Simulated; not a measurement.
# H_I (+1) in a 54-atom cell of NaI (Fm-3m)

How does the lattice of NaI (Fm-3m) respond to H_I at charge +1, and which states lie at the filling edge? The model is a cell of 54 host atoms with 1 I taken out and 1 H put in.

Calculated with an electronic-structure code; plane-wave PAW DFT, PBEsol; relaxation and single points of a defect supercell at fixed charge in a uniform background.

### 1. The structure

The cell holds 54 atoms: 27 Na, 26 I and 1 H. Its edges and angles: a = 13.582 Å, b = 13.582 Å, c = 13.582 Å, α = 60.0°, β = 60.0°, γ = 60.0°. It derives from NaI (space group Fm-3m). Nearest the centre at fractional (0.500, 0.500, 0.500): H28 at 0.00 Å, Na51 at 3.20 Å, Na47 at 3.20 Å, Na35 at 3.20 Å, Na45 at 3.20 Å, Na29 at 3.20 Å, Na33 at 3.20 Å, I26 at 4.53 Å. The cell carries charge +1.

Structure file:

```xyz
54
Lattice="0.0000 9.6039 9.6039 9.6039 0.0000 9.6039 9.6039 9.6039 0.0000" Properties=species:S:1:pos:R:3 pbc="T T T"
Na    0.0000    0.0000    0.0000
I     3.2013    3.2013    3.2013
Na    3.2013    3.2013    0.0000
I     6.4026    6.4026    3.2013
Na    6.4026    6.4026    0.0000
I     9.6039    9.6039    3.2013
Na    3.2013    0.0000    3.2013
I     6.4026    3.2013    6.4026
Na    6.4026    3.2013    3.2013
I     9.6039    6.4026    6.4026
Na    9.6039    6.4026    3.2013
I    12.8052    9.6039    6.4026
Na    6.4026    0.0000    6.4026
I     9.6039    3.2013    9.6039
Na    9.6039    3.2013    6.4026
I    12.8052    6.4026    9.6039
Na   12.8052    6.4026    6.4026
I    16.0065    9.6039    9.6039
Na    0.0000    3.2013    3.2013
I     3.2013    6.4026    6.4026
Na    3.2013    6.4026    3.2013
I     6.4026    9.6039    6.4026
Na    6.4026    9.6039    3.2013
I     9.6039   12.8052    6.4026
Na    3.2013    3.2013    6.4026
I     6.4026    6.4026    9.6039
Na    6.4026    6.4026    6.4026
H     9.6039    9.6039    9.6039
Na    9.6039    9.6039    6.4026
I    12.8052   12.8052    9.6039
Na    6.4026    3.2013    9.6039
I     9.6039    6.4026   12.8052
Na    9.6039    6.4026    9.6039
I    12.8052    9.6039   12.8052
Na   12.8052    9.6039    9.6039
I    16.0065   12.8052   12.8052
Na    0.0000    6.4026    6.4026
I     3.2013    9.6039    9.6039
Na    3.2013    9.6039    6.4026
I     6.4026   12.8052    9.6039
Na    6.4026   12.8052    6.4026
I     9.6039   16.0065    9.6039
Na    3.2013    6.4026    9.6039
I     6.4026    9.6039   12.8052
Na    6.4026    9.6039    9.6039
I     9.6039   12.8052   12.8052
Na    9.6039   12.8052    9.6039
I    12.8052   16.0065   12.8052
Na    6.4026    6.4026   12.8052
I     9.6039    9.6039   16.0065
Na    9.6039    9.6039   12.8052
I    12.8052   12.8052   16.0065
Na   12.8052   12.8052   12.8052
I    16.0065   16.0065   16.0065
```

The host's dielectric constants go in as inputs: 3.48 for the electrons alone, 7.34 with the ions, from a response run on this crystal (DFPT, PBEsol) at that run's own cell.

The cell's shortest repeat is 13.6 Å.

The total moment is held at 1 μB.

### 2. Relaxation, PBEsol

Random displacements of about 0.05 Å break the site symmetry at the start, so that the relaxation can reach a distorted minimum if there is one. Forces are taken at one point at (¼, ¼, ¼). The cell holds 1 electron fewer than the neutral one, with a uniform background that keeps it neutral on the whole. The electron count is odd, so at least one spin is unpaired; this run locks the moment at 1 μB.

qp1_M1.relax/input.yaml

```yaml
crystal:
  lattice:
    - [0.0, 3.20130261, 3.20130261]
    - [3.20130261, 0.0, 3.20130261]
    - [3.20130261, 3.20130261, 0.0]
  atoms:
    - { symbol: Na, position: [0.0, 0.0, 0.0] }
    - { symbol: I, position: [0.5, 0.5, 0.5] }
  supercell: [3, 3, 3]
  defects: [{ substitution: { at: 27, symbol: H } }]
total_charge: 1
basis:
  ecutwfc: 420
  xc_grid: 2
hamiltonian:
  xc: pbesol
  pseudopotentials: { kind: paw, paw: { folder: soft_1 }, xc_functional: pbe }
kpoints:
  mp_grid: { grid: [1, 1, 1], shift: [0.25, 0.25, 0.25] }
magnetization:
  spin_polarized: true
  initial_magnetization: 1
  spin_locking: { lock_magnetization: hard }
scf:
  occupations: { method: fixed }
  max_iter: 100
output:
  forces: true
  charged_corrections: { epsilon: 3.48, static_epsilon: 7.34 }
relax:
  f_tol: 0.02
  max_steps: 80
  random_displacement: { amplitude: 0.05, seed: 5102 }
checkpoint:
  write: "../qp1_M1.relax.run"
  compress: false
  write_wavefunctions: true
  write_every: 100000
```

On the command line:

```console
$ dft run input.yaml --threads 4 --pin off --max-ram 15073MiB --backend cpu --events-out ev --progress --plain --runs-dir out
```

Numbers of over 12 decimals in the logs are rounded to 6 here.

Log:

```text
[... repeated set-up lines and file paths are left out, and long positions are rounded to six places ...]
Engine: dft, aarch64-unknown-linux-gnu
Pseudopotentials: kind: paw
Pseudopotential: Na, paw, valence charge 9, recommended cutoff 420 eV (normal), soft_1/Na.paw
Pseudopotential: I, paw, valence charge 17, recommended cutoff 420 eV (normal), soft_1/I.paw
Pseudopotential: H, paw, valence charge 1, recommended cutoff 420 eV (normal), soft_1/H.paw
Functional definition: PBEsol
  exchange = pbesol_x
  correlation = pbesol_c
Crystal: 54 atoms, lattice volume = 1771.634 Å³
Basis set: ecut = 420 eV, 34621 PW (Γ), exchange–correlation on 192×192×192 points (8 copies of the dense FFT grid, shifted against one another)
Bands: 412, of which v1, the nominal top of the filled ones, is band 343 counted from 1 (342 counted from 0)
Symmetry: 1 space group operations
k-points: 1
Non-local potential: Na, projectors of the file, l = 0: 3, l = 1: 2, l = 2: 1
Non-local potential: I, projectors of the file, l = 0: 2, l = 1: 2, l = 2: 2, l = 3: 1
Non-local potential: H, projectors of the file, l = 0: 2, l = 1: 1
PAW form: soft (Blöchl's): semilocal exchange-correlation on the pseudo side does not see the compensation charge
PAW frozen core: Na, regenerated for the run's functional, and the local potential with it (the file was generated under x = pbe(κ = 0.804, μ = 0.219515), c = pbe(β = 0.066725))
PAW frozen core: I, regenerated for the run's functional, and the local potential with it (the file was generated under x = pbe(κ = 0.804, μ = 0.219515), c = pbe(β = 0.066725))
PAW one-centre angular grid: Na, 110 points (default); XC on 64 Gauss nodes
PAW one-centre angular grid: I, 590 points (default); XC on 64 Gauss nodes
PAW one-centre angular grid: H, 110 points (default); XC on 64 Gauss nodes
Starting moments: Σ|m| = 1 μB on 54 of 54 sites
Initial wavefunctions: pseudopotential atomic-orbital guess
Functional: x = pbesol(κ = 0.804, μ = 0.123457), c = pbesol(β = 0.046)
SCF iter   1: F=—  HF=-233206.706198 eV  |F-HF|=—  |Δ(HF+E_count)|=         —  Δρ=3.22e-2 (↑3.02e-2 ↓3.22e-2)  dr2=6.84e1  dr2_m=2.88e-2  M=1.000 μB ∫|m|=1.044 μB  β_m=0.30  ethr=3.10e-3  ⟨swp⟩=5.0  Hψ=2218  notcnv=0  defer=124
preconditioner: auto → Resta (q_TF=auto, 2.329 Å⁻¹)  ε∞=3.0  [insulator: Δε(μ)=0.008 eV  Ē_g=9.073 eV  n_scr=338 (ndim 8)  ℏωp=12.8 eV  f_vac=0.013  ε∞_Penn≈3.0]
spin=Collinear: Resta preconditioning applied to the charge; magnetization (m = ρ↑ − ρ↓) channel mixes plain (no charge-response kernel on spin).
SCF iter   2: F=—  HF=-233186.165863 eV  |F-HF|=—  |Δ(HF+E_count)|=    2.05e1  Δρ=1.91e-2 (↑1.77e-2 ↓1.91e-2)  dr2=2.74e1  dr2_m=1.52e-2  M=1.000 μB ∫|m|=1.047 μB  β_m=0.53  ethr=3.10e-3  ⟨swp⟩=3.0  Hψ=1305  notcnv=0  defer=135
SCF iter   3: F=—  HF=-233175.038278 eV  |F-HF|=—  |Δ(HF+E_count)|=    1.11e1  Δρ=8.38e-3 (↑3.55e-3 ↓8.38e-3)  dr2=4.42e0  dr2_m=2.13e-1  M=1.000 μB ∫|m|=1.116 μB  β_m=0.73  ethr=3.10e-3  ⟨swp⟩=3.5  Hψ=2329  notcnv=0  defer=133
SCF iter   4: F=—  HF=-233174.211496 eV  |F-HF|=—  |Δ(HF+E_count)|=   8.27e-1  Δρ=5.71e-3 (↑2.54e-3 ↓5.71e-3)  dr2=2.70e0  dr2_m=6.50e-2  M=1.000 μB ∫|m|=1.129 μB  β_m=0.65  ethr=6.46e-4  ⟨swp⟩=3.0  Hψ=976  notcnv=0  defer=135
SCF iter   5: F=—  HF=-233174.201129 eV  |F-HF|=—  |Δ(HF+E_count)|=   1.04e-2  Δρ=3.87e-3 (↑9.55e-4 ↓3.87e-3)  dr2=9.60e-1  dr2_m=7.73e-2  M=1.000 μB ∫|m|=1.063 μB  β_m=0.65  ethr=3.94e-4  ⟨swp⟩=2.5  Hψ=972  notcnv=0  defer=132
SCF iter   6: F=—  HF=-233174.160833 eV  |F-HF|=—  |Δ(HF+E_count)|=   4.03e-2  Δρ=2.82e-3 (↑5.04e-4 ↓2.82e-3)  dr2=5.48e-1  dr2_m=3.81e-2  M=1.000 μB ∫|m|=1.051 μB  β_m=0.82  ethr=1.40e-4  ⟨swp⟩=2.5  Hψ=785  notcnv=0  defer=135
SCF iter   7: F=—  HF=-233174.124870 eV  |F-HF|=—  |Δ(HF+E_count)|=   3.60e-2  Δρ=1.64e-3 (↑1.33e-4 ↓1.64e-3)  dr2=1.97e-1  dr2_m=1.09e-2  M=1.000 μB ∫|m|=1.042 μB  β_m=0.82  ethr=7.99e-5  ⟨swp⟩=3.0  Hψ=971  notcnv=0  defer=135
SCF iter   8: F=—  HF=-233174.108503 eV  |F-HF|=—  |Δ(HF+E_count)|=   1.64e-2  Δρ=8.73e-4 (↑7.28e-5 ↓8.73e-4)  dr2=5.88e-2  dr2_m=2.85e-3  M=1.000 μB ∫|m|=1.041 μB  β_m=0.84  ethr=2.88e-5  ⟨swp⟩=3.5  Hψ=782  notcnv=0  defer=135
SCF iter   9: F=—  HF=-233174.103731 eV  |F-HF|=—  |Δ(HF+E_count)|=   4.77e-3  Δρ=3.53e-4 (↑3.58e-5 ↓3.53e-4)  dr2=9.16e-3  dr2_m=4.51e-4  M=1.000 μB ∫|m|=1.047 μB  β_m=0.92  ethr=8.59e-6  ⟨swp⟩=3.0  Hψ=1079  notcnv=0  defer=135
SCF iter  10: F=—  HF=-233174.101915 eV  |F-HF|=—  |Δ(HF+E_count)|=   1.82e-3  Δρ=6.50e-5 (↑1.60e-5 ↓6.50e-5)  dr2=2.85e-4  dr2_m=1.79e-5  M=1.000 μB ∫|m|=1.051 μB  β_m=0.96  ethr=1.34e-6  ⟨swp⟩=3.0  Hψ=937  notcnv=0  defer=135
SCF iter  11: F=—  HF=-233174.101960 eV  |F-HF|=—  |Δ(HF+E_count)|=   4.49e-5  Δρ=4.11e-5 (↑7.06e-6 ↓4.11e-5)  dr2=1.07e-4  dr2_m=7.37e-6  M=1.000 μB ∫|m|=1.051 μB  β_m=0.98  ethr=4.16e-8  ⟨swp⟩=2.0  Hψ=1302  notcnv=0  defer=135
SCF iter  12: F=—  HF=-233174.101976 eV  |F-HF|=—  |Δ(HF+E_count)|=   1.57e-5  Δρ=2.78e-5 (↑3.06e-6 ↓2.78e-5)  dr2=4.90e-5  dr2_m=3.23e-6  M=1.000 μB ∫|m|=1.052 μB  β_m=0.99  ethr=1.56e-8  ⟨swp⟩=2.5  Hψ=832  notcnv=0  defer=135
SCF iter  13: F=—  HF=-233174.101981 eV  |F-HF|=—  |Δ(HF+E_count)|=   4.98e-6  Δρ=8.99e-6 (↑1.86e-6 ↓8.99e-6)  dr2=5.40e-6  dr2_m=3.16e-7  M=1.000 μB ∫|m|=1.052 μB  β_m=1.00  ethr=1.46e-9  ⟨swp⟩=2.5  Hψ=2453  notcnv=0
SCF iter  14: F=-233174.101981 eV  HF=-233174.101981 eV  |F-HF|=9.20e-9  |Δ(HF+E_count)|=   8.02e-8  Δρ=8.17e-7 (↑6.30e-7 ↓8.17e-7)  dr2=5.61e-8  dr2_m=1.56e-9  M=1.000 μB ∫|m|=1.052 μB  ethr=7.89e-10  ⟨swp⟩=3.5  Hψ=1889  notcnv=0
SCF 1 converged in 14 iterations: F = -233174.101981 eV  dr2 = 5.61e-8
  greatest PAW one-centre occupation: 0.999 electrons in one spin orbital (limit 2), on the Na atom at site 50 (counted from 0), in its partial waves of l = 0
relax step   1: F+E_penalty+E_count = -233174.10198061 eV  Δ(F+E_penalty+E_count) = +0.000e0 eV  max|allowed force component| = 2.690e-1 eV/Å  Δτ_max = 0.0000 Å  (14 SCF iters, dr2 threshold 1.00e-5 eV, accepted)
[... the SCF cycles and remarks between the steps are left out from here to the last step ...]
relax step   2: F+E_penalty+E_count = -233174.41046455 eV  Δ(F+E_penalty+E_count) = -3.085e-1 eV  max|allowed force component| = 1.547e-1 eV/Å  Δτ_max = 0.1545 Å  (7 SCF iters, dr2 threshold 4.52e-6 eV, accepted)
relax step   3: F+E_penalty+E_count = -233174.46064076 eV  Δ(F+E_penalty+E_count) = -5.018e-2 eV  max|allowed force component| = 1.235e-1 eV/Å  Δτ_max = 0.1816 Å  (7 SCF iters, dr2 threshold 1.50e-6 eV, accepted)
relax step   4: F+E_penalty+E_count = -233174.48522303 eV  Δ(F+E_penalty+E_count) = -2.458e-2 eV  max|allowed force component| = 9.553e-3 eV/Å  Δτ_max = 0.0710 Å  (5 SCF iters, dr2 threshold 5.04e-6 eV, accepted)
iter 1 solved again at ethr=3.32e-10 eV; its pass at ethr=3.10e-3 eV (dr2=2.28e-6 eV) is discarded
SCF iter   1: F=—  HF=-233174.485218 eV  |F-HF|=—  |Δ(HF+E_count)|=         —  Δρ=5.16e-6 (↑5.05e-6 ↓5.16e-6)  dr2=2.28e-6  dr2_m=7.97e-9  M=1.000 μB ∫|m|=1.032 μB  β_m=0.30  ethr=3.32e-10  ⟨swp⟩=1.0  Hψ=2154  notcnv=0  defer=135
SCF iter   2: F=—  HF=-233174.485220 eV  |F-HF|=—  |Δ(HF+E_count)|=   2.00e-6  Δρ=3.75e-6 (↑3.60e-6 ↓3.75e-6)  dr2=1.24e-6  dr2_m=6.80e-9  M=1.000 μB ∫|m|=1.032 μB  β_m=0.65  ethr=3.32e-10  ⟨swp⟩=2.0  Hψ=1025  notcnv=0  defer=135
iter 3 did not close the SCF: its close was put off for a magnetic moment that had not settled (scf_convergence_deferred on its scf_iter line)
SCF iter   3: F=-233174.485225 eV  HF=-233174.485225 eV  |F-HF|=6.53e-7  |Δ(HF+E_count)|=   4.42e-6  Δρ=1.12e-6 (↑9.08e-7 ↓1.12e-6)  dr2=9.32e-8  dr2_m=3.53e-9  M=1.000 μB ∫|m|=1.032 μB  β_m=0.78  ethr=1.46e-11  ⟨swp⟩=2.5  Hψ=2674  notcnv=0
SCF iter   4: F=-233174.485226 eV  HF=-233174.485226 eV  |F-HF|=8.38e-8  |Δ(HF+E_count)|=   9.24e-7  Δρ=3.73e-7 (↑3.44e-7 ↓3.73e-7)  dr2=9.81e-9  dr2_m=1.26e-9  M=1.000 μB ∫|m|=1.032 μB  ethr=1.36e-11  ⟨swp⟩=1.5  Hψ=2294  notcnv=0
SCF 5 converged in 4 iterations: F = -233174.485226 eV  dr2 = 9.81e-9
relax step   5: F+E_penalty+E_count = -233174.48522580 eV  Δ(F+E_penalty+E_count) = -2.769e-6 eV  max|allowed force component| = 9.951e-3 eV/Å  Δτ_max = 0.0000 Å  (4 SCF iters, accepted)
NSCF: frozen V_eff on 1 k-points
the band table was solved once a step of the walk had ended and its energy, with any forces and stress, was formed, with the checks that follow a solve (3755 applications of the Hamiltonian). They found nothing against the state; [...]
SCF converged after 4 iterations
Magnetization: 1.0000 μB (343.0000 up, 342.0000 down)
Absolute magnetization: 1.0307 μB (∫|ρ↑−ρ↓|, with the PAW one-centre terms)
Spin contamination: 0.0011 ħ² per cell (⟨S²⟩ above its minimum at these occupations)
Per-site moments (μB) at R_I (Å): [(-4.4334717760334325e-6, 1.289280), (2.1503293542938692e-5, 1.317884), (0.000162221, 1.317992), [... 51 left out ...]
Free energy (F): -233174.485226 eV
Harris-Foulkes:  -233174.485226 eV  (|F-HF|=8.38e-8)
Internal energy: -233174.485226 eV  (E = F + TS)
E sigma→0 (E₀):  -233174.485226 eV
Fermi energy:    3.046295 (↑ 3.045739, ↓ 3.046295) eV
--- Per-component energies (eV) ---
  E_band       = -16114.100608
  E_kinetic    = 7221.090437
  E_local      = -98541.766778  (includes V_loc(G=0)·N_el)
  E_nonlocal   = 10613.790661
  E_hartree    = 40005.249099
  E_xc         = -3774.066671
  E_vxc        = -4160.898059  (∫ρ·V_xc dr)
  E_paw        = -129990.438868  (= ΣΔE_a)
  E_vpaw       = -11256.755547  (= ΣTr[D̂ρ^β])
  E_aug_tail   = -0.064410  (compensation charges beyond the density's cutoff)
  E_ewald      = -58720.470963
  E_core_change = 12.192265  (= ΣΔE_core)
  E_smearing   = -0.000000  (= −TS)
  E_closure    = 0.000000  (closes the sum)
  E_deformation_potential = 10.264773  (in the stress; not in F)
  Σ components = -233174.485226   (vs F -233174.485226, Δ=0.00e0)
--- Forces (eV/Å), atoms counted from 1 ---
  atom   1  Na    -0.00016528    -0.00001834    -0.00001857
  atom   2  I      0.00152929     0.00177305     0.00197629
  [... 9 atoms left out ...]
  atom  12  I      0.00203304    -0.00086637    -0.00314728
  [... 15 atoms left out ...]
  atom  28  H     -0.00052337     0.00112235    -0.00054227
  atom  29  Na    -0.00105290    -0.00059275     0.00035323
  atom  30  I      0.00291583     0.00201402     0.00009647
  [... 1 atom left out ...]
  atom  32  I     -0.00118998    -0.00178700     0.00226759
  atom  33  Na    -0.00182208    -0.00193493    -0.00222792
  [... 1 atom left out ...]
  atom  35  Na     0.00069092     0.00138954    -0.00053878
  [... 9 atoms left out ...]
  atom  45  Na    -0.00183873     0.00048406    -0.00166750
  [... 1 atom left out ...]
  atom  47  Na     0.00090117    -0.00012957     0.00185668
  [... 3 atoms left out ...]
  atom  51  Na     0.00181317     0.00169949     0.00261824
  [... 3 atoms left out ...]
  max |Σ_I F_I| component: 6.75e-6 eV/Å
--- Charged-cell corrections in eV (Makov–Payne, q = +1.000 e, ε = 7.340) ---
  F (periodic)     = -233174.485226  (uncorrected; the corrections below are reported, never added to it)
  E_corr1          = +0.234139  (monopole, q²α_M/2εL)
  F Makov-Payne    = -233174.251087  (F + E_corr1; no measured alignment; for a localised charge, not one spread in a band: unchecked)
  no potential alignment in this run, which stands beside a crystal: run the host's input off dft write-host-input, and read the two finished runs by dft place-levels (neither reads a slab, a wire or a sheet, whose cell leaves a vacuum)
--- Band table (eV) ---
  k-point 0 ↑: bands = ["-47.2062", "-47.2054", "-47.2049", "-47.2044", [... 404 left out ...] "10.8928", "10.8963", "10.9820", "10.9833"]
  k-point 0 ↓: bands = ["-47.2061", "-47.2053", "-47.2048", "-47.2044", [... 404 left out ...] "10.8962", "10.9826", "10.9839", "10.9958"]
--- Relaxed structure (5 steps of the walk, 5 accepted, 0 SCFs on fresh bases) ---
  F+E_penalty+E_count = -233174.48522580 eV   max|allowed force component| = 9.951e-3 eV/Å
  atoms:
    - { symbol: Na, position: [0.000501, -0.000188, -6.70374408732786e-5] }
    - { symbol: I, position: [0.166709, 0.166003, 0.166409] }
    [... 9 atoms left out ...]
    - { symbol: I, position: [0.172774, 0.499775, 0.827775] }
    [... 15 atoms left out ...]
    - { symbol: H, position: [0.501568, 0.497300, 0.501363] }
    - { symbol: Na, position: [0.320532, 0.319859, 0.680077] }
    - { symbol: I, position: [0.500274, 0.499651, 0.827635] }
    [... 1 atom left out ...]
    - { symbol: I, position: [0.500355, 0.827677, 0.172218] }
    - { symbol: Na, position: [0.320302, 0.680121, 0.320387] }
    [... 1 atom left out ...]
    - { symbol: Na, position: [0.320449, 0.679811, 0.679747] }
    [... 9 atoms left out ...]
    - { symbol: Na, position: [0.680406, 0.320038, 0.320018] }
    [... 1 atom left out ...]
    - { symbol: Na, position: [0.680110, 0.319583, 0.680174] }
    [... 3 atoms left out ...]
    - { symbol: Na, position: [0.680472, 0.679512, 0.319787] }
    [... 3 atoms left out ...]
```

Wall time 6.4 min (4 threads of Arm Neoverse V1, shared host); peak memory 7.1 GiB; 25 min of CPU time.

Step by step:

```csv
step,energy less that of the first step (eV),largest force component (eV/Å)
1,0.0000,0.2690
2,-0.3085,0.1547
3,-0.3587,0.1235
4,-0.3832,0.0096
5,-0.3832,0.0100
```

The atoms that moved most (Å, from the sites as typed, ahead of the random displacement, the mean shift of all atoms taken out):

```
atom      dx      dy      dz  length
Na51  -0.005  -0.002   0.255   0.255
Na33   0.007  -0.254   0.003   0.255
Na47   0.000   0.254  -0.004   0.254
Na35   0.254  -0.003   0.001   0.254
Na45  -0.254  -0.001   0.003   0.254
Na29   0.001   0.001  -0.254   0.254
 I26   0.061   0.056   0.001   0.083
 I34  -0.060  -0.003  -0.056   0.082
```

The largest force component ends at 0.0100 eV/Å, within the tolerance of 0.02 eV/Å. The energy fell by 0.38 eV, counted from the randomly displaced start.

Neighbours of H28 at the end:

```csv
atom,distance (Å)
Na47,3.432
Na29,3.443
Na45,3.444
Na35,3.466
Na51,3.468
Na33,3.479
I40,4.425
I24,4.431
I22,4.431
I30,4.439
I46,4.439
I12,4.450
I26,4.454
I10,4.457
I44,4.457
I34,4.462
```

(Part 1 of 2 ends here.)

[Logs are printed without paths, hosts, clocks, repeated set-up lines and the standing remarks that a program may print on its own settings, such as how far it seeks lower states.]

[Hosts, paths, dates, database ids (printed as entryN), source tags and the programs' standing remarks are cut or masked in the printed files.]

[A defect's name tells the site on which it was built; relaxed atoms can leave that site.]

[For some hosts the program warned that the k-mesh of the response run may be too coarse for force constants and the static dielectric constant; such warnings are not shown here.]
